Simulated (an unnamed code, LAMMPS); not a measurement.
# Gaps and forces of glassy 62P2O5-33BaO-4SnO2 (mol %) (124 atoms) up the ladder of functionals

What does exact exchange change in glassy 62P2O5-33BaO-4SnO2 (mol %) (124 atoms)?

Main program and level: unnamed code; Kohn-Sham DFT, PBE, PAW (set soft_2), plane waves.

## 1. Starting point

The cell holds 124 atoms: 30 P, 8 Ba, 1 Sn and 85 O. Cell: a = 12.315 Å, b = 12.315 Å, c = 12.315 Å, α = 90.0°, β = 90.0°, γ = 90.0°. 124 atoms (30 P, 8 Ba, 1 Sn, 85 O) placed at random at 3.14 g/cm³, melted at 4000 K for 10 ps at fixed volume with the Morse and Coulomb pair potential with partial charges (Pedone, Malavasi, Menziani, Cormack and Segre, J. Phys. Chem. B 110, 11780 (2006)). Quenched from 4000 K to 300 K at 50 K/ps and fixed volume, held 10 ps at zero pressure.

Limits known from the start: The quench rate of 50 K/ps is orders of magnitude faster than experiment, which tends to freeze in extra defects. The network of bonds at the start is that of the classical potential that made the cell, and needn't be the one that DFT or experiment would give. The Brillouin zone is sampled at Γ only, in a cell whose shortest periodic width is 12 Å. The levels lack spin–orbit coupling, which is large for the heavy elements here.

## 2. The classical run that made the cell

A classical potential makes the cell.

This step: classical MD, Morse and Coulomb pair potential with partial charges (Pedone, Malavasi, Menziani, Cormack and Segre, J. Phys. Chem. B 110, 11780 (2006)) (LAMMPS 22 Jul 2025 - Update 4).

The input, in.lmp:

```
# melt-quench of P30Ba8Sn1O85
units metal
atom_style charge
boundary p p p
region box block 0 12.2869 0 12.2869 0 12.2869
create_box 4 box
mass 1 30.9738   # P
mass 2 137.3270   # Ba
mass 3 118.7100   # Sn
mass 4 15.9990   # O
create_atoms 1 random 30 431844 NULL overlap 1.5 maxtry 2000
create_atoms 2 random 8 431851 NULL overlap 1.5 maxtry 2000
create_atoms 3 random 1 431858 NULL overlap 1.5 maxtry 2000
create_atoms 4 random 85 431865 NULL overlap 1.5 maxtry 2000
pair_style hybrid/overlay pedone 5.5 coul/long 8.0
pair_coeff * * coul/long
pair_coeff 1 4 pedone 0.831326 2.585833 1.800790 1   # P-O
pair_coeff 2 4 pedone 0.065011 1.547596 3.393410 5   # Ba-O
pair_coeff 3 4 pedone 0.079400 2.156770 2.633076 3   # Sn-O
pair_coeff 4 4 pedone 0.042395 1.379316 3.618701 22   # O-O
set type 1 charge 3
set type 2 charge 1.2
set type 3 charge 2.4
set type 4 charge -1.2
kspace_style pppm 1.0e-4
neigh_modify delay 0 every 1 check yes
thermo_style custom step time temp pe press density
thermo_modify norm yes
timestep 0.002
thermo 100
min_style cg
minimize 1e-4 1e-4 200 2000
reset_timestep 0
velocity all create 4000 431845 mom yes dist gaussian
# [... 11 lines left out ...]
fix md all nvt temp 4000 300 0.2
run 37000 post no
unfix md
thermo 1666
fix md all npt temp 300 300 0.2 iso 0 0 2
run 5000 post no
unfix md
write_dump all custom glass.dump id type xs ys zs modify sort id
```

On the command line:

```sh
$ lmp -in in.lmp -log none -nocite
```

Numbers of over 12 decimals in the logs are rounded to 6 here.

What it wrote:

```text
LAMMPS (22 Jul 2025 - Update 4)
Created orthogonal box = (0 0 0) to (12.2869 12.2869 12.2869)
Created 30 atoms
Created 8 atoms
Created 1 atoms
Created 85 atoms
PPPM initialization ...
  G vector (1/distance) = 0.39177553
  grid = 15 15 15
  estimated relative force accuracy = 4.6260294e-05
   Step          Time           Temp          PotEng         Press         Density
         0   0              0             -6.3849492      453632.81      3.1389931
        89   0.178          0             -20.330213      13124.555      3.1389931
Minimization stats:
  Stopping criterion = energy tolerance
  Energy initial, next-to-last, final =
     -6.38494917934645   -20.328477196024  -20.3302130417158
  Force two-norm initial, final = 369.34965 4.756067
  Iterations, force evaluations = 89 123
   Step          Time           Temp          PotEng         Press         Density
[... 7 lines left out ...]
      2499   4.998          3733.6783     -19.963708      53086.647      3.1389931
      3332   6.664          3416.8912     -20.058331      57287.82       3.1389931
      4165   8.33           4136.5782     -20.040409      33598.841      3.1389931
      4998   9.996          3582.7337     -19.984859      44318.55       3.1389931
      5831   11.662         4123.0287     -20.016366      77629.769      3.1389931
[... 1 line left out ...]
   Step          Time           Temp          PotEng         Press         Density
[... 12 lines left out ...]
   Step          Time           Temp          PotEng         Press         Density
[... 1 line left out ...]
     43316   86.632         315.46116     -20.575894     -20922.742      3.1264165
     44982   89.964         306.6091      -20.582341     -7326.9741      3.1362076
     46648   93.296         287.97944     -20.583507      2109.0649      3.1641212
     48000   96             252.47765     -20.586458     -6166.5084      3.117356
```

## 3. Plane-wave single point

The first run fixes the reference, at a cutoff of 420 eV.

The input, input.yaml:

```yaml
crystal:
  lattice:
    - [12.31526, 0.0, 0.0]
    - [0.0, 12.31526, 0.0]
    - [0.0, 0.0, 12.31526]
  atoms:
    - { symbol: P, position: [0.14756, 0.04333, 0.61499] }
    - { symbol: P, position: [0.0819, 0.97631, 0.15378] }
    - { symbol: P, position: [0.88077, 0.12632, 0.11348] }
    - { symbol: P, position: [0.10062, 0.26085, 0.86321] }
    - { symbol: P, position: [0.4931, 0.60245, 0.63279] }
    - { symbol: P, position: [0.45938, 0.53281, 0.96857] }
    - { symbol: P, position: [0.91907, 0.37513, 0.58063] }
    - { symbol: P, position: [0.97561, 0.15668, 0.4606] }
    - { symbol: P, position: [0.13301, 0.26252, 0.2892] }
    - { symbol: P, position: [0.54396, 0.78474, 0.46425] }
    - { symbol: P, position: [0.42238, 0.19076, 0.0819] }
    - { symbol: P, position: [0.39965, 0.41152, 0.18178] }
    - { symbol: P, position: [0.93291, 0.78687, 0.0847] }
    - { symbol: P, position: [0.04722, 0.48446, 0.97254] }
    - { symbol: P, position: [0.73119, 0.61063, 0.71186] }
    - { symbol: P, position: [0.35808, 0.96733, 0.50608] }
    - { symbol: P, position: [0.81584, 0.56275, 0.47603] }
    - { symbol: P, position: [0.33485, 0.89008, 0.83429] }
    - { symbol: P, position: [0.22615, 0.07146, 0.97321] }
    - { symbol: P, position: [0.80261, 0.5382, 0.93241] }
    - { symbol: P, position: [0.47601, 0.30567, 0.84558] }
    - { symbol: P, position: [0.27856, 0.35337, 0.71106] }
    - { symbol: P, position: [0.51658, 0.10576, 0.65721] }
    - { symbol: P, position: [0.98693, 0.74763, 0.46928] }
    - { symbol: P, position: [0.02881, 0.48368, 0.22679] }
    - { symbol: P, position: [0.95806, 0.90566, 0.85939] }
    - { symbol: P, position: [0.32089, 0.7959, 0.18529] }
    - { symbol: P, position: [0.00631, 0.70854, 0.70938] }
    - { symbol: P, position: [0.43474, 0.01035, 0.26943] }
    - { symbol: P, position: [0.23336, 0.75879, 0.41854] }
    - { symbol: Ba, position: [0.24014, 0.46618, 0.44645] }
    - { symbol: Ba, position: [0.69508, 0.34674, 0.17963] }
    [... 86 atom lines left out ...]
    - { symbol: O, position: [0.14001, 0.21757, 0.17899] }
    - { symbol: O, position: [0.39873, 0.71357, 0.14942] }
    - { symbol: O, position: [0.23711, 0.26616, 0.3516] }
    - { symbol: O, position: [0.33275, 0.11647, 0.02647] }
    - { symbol: O, position: [0.52873, 0.69468, 0.55162] }
    - { symbol: O, position: [0.25131, 0.03003, 0.54702] }
kpoints:
  mp_grid: { grid: [1, 1, 1] }
hamiltonian:
  xc: pbe
scf:
  occupations: { method: fixed }
output:
  forces: true
  stress: true
  populations: true
  dos:
    method: { smearing: { sigma: 0.08 } }
    de: 0.1
    projected: { site_lists: { Ba: [Ba], O: [O], P: [P], Sn: [Sn] } }
  eigenvalues: true
  write_density: true
  write_potential: true
  volumetric_format: npy
```

On the command line:

```sh
$ dft run input.yaml --threads 4 --pin off --max-ram 8192MiB --backend cpu --events-out ev --progress --plain --runs-dir out
```

What it wrote:

```text
Engine: dft, aarch64-unknown-linux-gnu
Pseudopotentials: kind: paw
Pseudopotential: P, paw, valence charge 5, recommended cutoff 420 eV (normal), P.paw
Pseudopotential: Ba, paw, valence charge 10, recommended cutoff 420 eV (normal), Ba.paw
Pseudopotential: Sn, paw, valence charge 14, recommended cutoff 420 eV (normal), Sn.paw
Pseudopotential: O, paw, valence charge 6, recommended cutoff 420 eV (normal), O.paw
[... 5 lines on functional and potentials left out ...]
Crystal: 124 atoms, lattice volume = 1867.802 Å³
Basis set: ecut = 420 eV, 36377 PW (Γ), exchange–correlation on 180×180×180 points (8 copies of the dense FFT grid, shifted against one another)
Bands: 501, of which v1, the nominal top of the filled ones, is band 377 counted from 1 (376 counted from 0)
Symmetry: 1 space group operations
Space group: P1 (ITA 1), of the structure as read, at distance tolerance 1.2e-4 Å
k-points: 1
[... 9 lines on functional and potentials left out ...]
Initial density: superposition of atomic densities (neutral atoms: chi_scale 0, normalization atom), corrected by the library's trained network
Initial wavefunctions: pseudopotential atomic-orbital guess
Functional: x = pbe(κ = 0.804, μ = 0.219515), c = pbe(β = 0.066725)
SCF iter   1: F=—  HF=-124564.412933 eV  |F-HF|=—  |Δ(HF+E_count)|=         —  Δρ=5.39e-3  dr2=8.35e-1  ethr=1.77e-3  ⟨swp⟩=6.0  Hψ=2043  notcnv=0  defer=122
preconditioner: auto → Resta (q_TF=auto, 2.345 Å⁻¹)  ε∞=3.2  [insulator: Δε(μ)=1.827 eV  Ē_g=15.662 eV  n_scr=436 (ndim 8)  ℏωp=23.3 eV  f_vac=0.174  ε∞_Penn≈3.2]
SCF iter   2: F=—  HF=-124564.219152 eV  |F-HF|=—  |Δ(HF+E_count)|=   1.94e-1  Δρ=2.90e-3  dr2=1.75e-1  ethr=1.11e-4  ⟨swp⟩=3.0  Hψ=898  notcnv=0  defer=122
SCF iter   3: F=—  HF=-124564.183507 eV  |F-HF|=—  |Δ(HF+E_count)|=   3.56e-2  Δρ=1.19e-3  dr2=5.67e-2  ethr=2.32e-5  ⟨swp⟩=4.0  Hψ=687  notcnv=0  defer=122
SCF iter   4: F=—  HF=-124564.167230 eV  |F-HF|=—  |Δ(HF+E_count)|=   1.63e-2  Δρ=5.60e-4  dr2=5.95e-3  ethr=7.53e-6  ⟨swp⟩=4.0  Hψ=713  notcnv=0  defer=122
SCF iter   5: F=—  HF=-124564.166558 eV  |F-HF|=—  |Δ(HF+E_count)|=   6.72e-4  Δρ=2.87e-4  dr2=1.39e-3  ethr=7.89e-7  ⟨swp⟩=3.0  Hψ=896  notcnv=0  defer=122
SCF iter   6: F=—  HF=-124564.166457 eV  |F-HF|=—  |Δ(HF+E_count)|=   1.01e-4  Δρ=8.85e-5  dr2=1.24e-4  ethr=1.85e-7  ⟨swp⟩=3.0  Hψ=723  notcnv=0  defer=122
SCF iter   7: F=—  HF=-124564.166497 eV  |F-HF|=—  |Δ(HF+E_count)|=   4.04e-5  Δρ=4.10e-5  dr2=2.80e-5  ethr=1.65e-8  ⟨swp⟩=3.0  Hψ=850  notcnv=0  defer=122
SCF iter   8: F=—  HF=-124564.170849 eV  |F-HF|=—  |Δ(HF+E_count)|=   4.35e-3  Δρ=1.17e-5  dr2=2.72e-6  ethr=3.71e-9  ⟨swp⟩=2.0  Hψ=681  notcnv=0  defer=122
SCF iter   9: F=—  HF=-124564.170851 eV  |F-HF|=—  |Δ(HF+E_count)|=   2.12e-6  Δρ=6.43e-6  dr2=7.01e-7  ethr=3.61e-10  ⟨swp⟩=3.0  Hψ=750  notcnv=0  defer=122
SCF iter  10: F=—  HF=-124564.170851 eV  |F-HF|=—  |Δ(HF+E_count)|=   7.14e-8  Δρ=2.86e-6  dr2=1.46e-7  ethr=9.29e-11  ⟨swp⟩=3.0  Hψ=733  notcnv=0  defer=122
SCF iter  11: F=-124564.170851 eV  HF=-124564.170851 eV  |F-HF|=8.03e-9  |Δ(HF+E_count)|=   2.58e-8  Δρ=7.82e-7  dr2=1.58e-8  ethr=1.33e-11  ⟨swp⟩=37.0  Hψ=7349  notcnv=0
SCF 1 converged in 11 iterations: F = -124564.170851 eV  dr2 = 1.58e-8
  greatest PAW one-centre occupation: 0.995 electrons in one spin orbital (limit 2), on the Sn atom at site 38 (counted from 0), in its partial waves of l = 2
WARN: The input density's exchange-correlation potential varies sharply where the density is thin. Do not read a vacuum level from v_tot or v_xc, or from such a field of the output density. On a cell that repeats whose density bears no net charge and no dipole along the vacuum's axis use v_es (v_loc + v_h of the components); [...]
SCF converged after 11 iterations
Free energy (F): -124564.170851 eV
Harris-Foulkes:  -124564.170851 eV  (|F-HF|=8.03e-9)
Internal energy: -124564.170851 eV  (E = F + TS)
E sigma→0 (E₀):  -124564.170851 eV
Fermi energy:    5.123904 eV
--- Per-component energies (eV) ---
  E_band       = -3876.018331
  E_kinetic    = 19000.996516
  E_local      = -56898.203395  (includes V_loc(G=0)·N_el)
  E_nonlocal   = 5422.602741
  E_hartree    = 21837.056189
  E_xc         = -9901.393426
  E_vxc        = -11082.686347  (∫ρ·V_xc dr)
  E_paw        = -76527.166739  (= ΣΔE_a)
  E_vpaw       = -3993.059318  (= ΣTr[D̂ρ^β])
  E_aug_tail   = 0.214483  (compensation charges beyond the density's cutoff)
  E_ewald      = -27498.277220
  E_smearing   = -0.000000  (= −TS)
  E_closure    = -0.000000  (closes the sum)
  Σ components = -124564.170851   (vs F -124564.170851, Δ=0.00e0)
--- Forces (eV/Å), atoms counted from 1 ---
  atom   1  P     -2.01155746    -1.31080359     4.81163330
  atom   2  P     -1.18282861     0.18594803     4.92964068
  atom   3  P     -0.76473366    -0.16924275    -1.38869822
  atom   4  P     -1.73865680     0.20674581    -2.04626638
  atom   5  P     -1.24856641     0.81275283     0.54137349
  atom   6  P      0.09713779     0.08946474    -3.67347033
  atom   7  P      2.78166642     1.48685168     2.06613494
  atom   8  P      2.19259456     1.39807432    -0.08986034
  atom   9  P      0.74157738    -0.76601928    -2.12277780
  atom  10  P     -1.59691807     0.96544958    -1.04530699
  atom  11  P      4.31871909    -0.74109781    -1.02140937
  atom  12  P     -1.82376877     3.47288834     1.82647098
  atom  13  P      3.75414654    -2.65547270    -1.38324067
  atom  14  P      0.37677994     1.35021724     1.67386654
[...]
atom 123  O     -0.16778230    -1.05467241     1.37442003
  atom 124  O      3.09563366     0.59209519    -2.86439642
  max |Σ_I F_I| component: 2.52e-5 eV/Å
--- Stress (GPa, compression-positive) ---
        0.676802       0.059814       0.230421
        0.059815       3.235110      -0.020192
        0.230423      -0.020192       1.883880
  P = ⅓ Tr σ = 1.9319 GPa (19.319 kbar)
--- Band table (eV) ---
  k-point 0: bands = ["-23.2192", "-23.0943", "-23.0120", "-22.9863", [... 485 levels ...], "12.4115", "12.4255", "12.4339", "12.4423", "12.4547", "12.4850", "12.4856", "12.5143", "12.5178", "12.5372", "12.5388", "12.5461"]
--- Löwdin populations: 124 sites ---
  site symbol       q [e]
     0      P      2.8153
     1      P      2.7685
     2      P      2.8493
[...]
123      O      6.7059
  spilling = 0.017546 (of n_electrons = 754.000000)
```

The job ended after 47 s (4 threads of Arm Neoverse V2, shared host; peak memory 2.8 GiB).

The program notes that the exchange-correlation potential is rough where the density is thin.

Numbers from this run:

* free energy: -124564.1709 eV
* free energy per atom: -1004.5498 eV/atom
* SCF cycles: 11
* pressure: 1.932 GPa
* r.m.s. force component: 1.472 eV/Å
* longest force: 5.639 eV/Å
* Fermi energy: 5.124 eV
* gap (highest filled to lowest empty level): 0.9412 eV
* spilling of the projection: 0.01755

The r.m.s. force component of 1.5 eV/Å and the pressure of 1.9 GPa set the scale for the differences below.

(Part 1 of 3 ends here.)

[Logs are printed without paths, hosts, clocks, repeated set-up lines and the standing remarks that a program may print on its own settings, such as how far it seeks lower states.]

[Hosts, paths, dates, database ids (printed as entryN), source tags and the programs' standing remarks are cut or masked in the printed files.]
